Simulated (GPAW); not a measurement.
# A resonance of the Se K edge of MgSe (P6_3mc) against bond length

The cell was scaled uniformly, with the atoms at fixed fractional places, and the Se K spectrum of atom 1 (4 Mg at 2.57 Å (tetrahedral, site symmetry 3m) at V × 1) was computed each time (GPAW, LDA, full core hole (charged cell), 12-atom cell with 7.3 Å between holes, 2×2×2 k points, dipole transitions, Gaussian full width 2.33 eV up to 4 eV, rising linearly to 3.5 eV at 25 eV). One of the maxima over 12 eV that can be followed through the series is drawn at random; its energy counts from each run's own zero, the lowest empty level, and is refined by a parabola through three grid points.

| volume | nearest distance R (Å) | maximum (eV) |
| --- | --- | --- |
| V × 0.91 | 2.495 | 14.02 |
| V × 0.97 | 2.548 | 13.71 |
| V × 1 | 2.574 | ? |
| V × 1.03 | 2.600 | 13.45 |

A scattering resonance should follow E = a + b/R². Fit this to the given rows and predict the maximum at V × 1.

With x = 1/R²: 0.16064, 0.15403 and 0.14793 Å⁻², mean 0.15420; the mean of E is 13.727 eV. Σ(x − x̄)(E − Ē) = 0.003627 and Σ(x − x̄)² = 8.082e-05, so b = 44.9 eV Å² and a = 13.727 − 44.9 × 0.15420 = 6.81 eV. The line passes the given rows within 0.01 eV. At R = 2.574 Å, x = 0.15093 and E = 13.58 eV. The run gives 13.57 eV: the interpolation misses by +0.01 eV, against a total move of 0.57 eV over the series. The offset a shouldn't be read as the rule's energy origin: the zero itself moves with volume. Over so small a range of R any smooth trend fits this form. The script folds with a Gaussian, whereas the core hole's own line is a Lorentzian, so the onset is too steep and the first peak too high. The mesh is coarse (0.52 Å⁻¹ between points), so small maxima may be mesh ripples.

Measured cost of this study's runs, whether or not they are used above (GPAW, LDA, MgSe, cutoff 430 eV), all on 2 MPI ranks of Arm Neoverse V2, shared host:

| run | atoms | k-mesh | spectrum's k-mesh | empty bands | core hole | wall time |
| --- | --- | --- | --- | --- | --- | --- |
| SCF | 4 | 7×7×4 | – | – | – | 43 s |
| core-level spectrum | 12 | 2×2×2 | 2×2×2 | 190 | FCH | 3.7 min |
| core-level spectrum | 12 | 2×2×2 | 2×2×2 | 173 | FCH | 3.2 min |
| core-level spectrum | 12 | 2×2×2 | 2×2×2 | 184 | FCH | 3.6 min |
| core-level spectrum | 12 | 2×2×2 | 2×2×2 | 196 | FCH | 4 min |

[Hosts, paths, dates, database ids (printed as entryN), source tags and the programs' standing remarks are cut or masked in the printed files.]

[Lists of maxima count a maximum above −3 eV only where it reaches 4 % of the highest in the window and stands out from its surroundings by 2 % of it (1.5 % where it reaches 55 %); shoulders and weaker maxima are passed over, and of the rest the first, up to two pre-edge ones and the few strongest are named.]
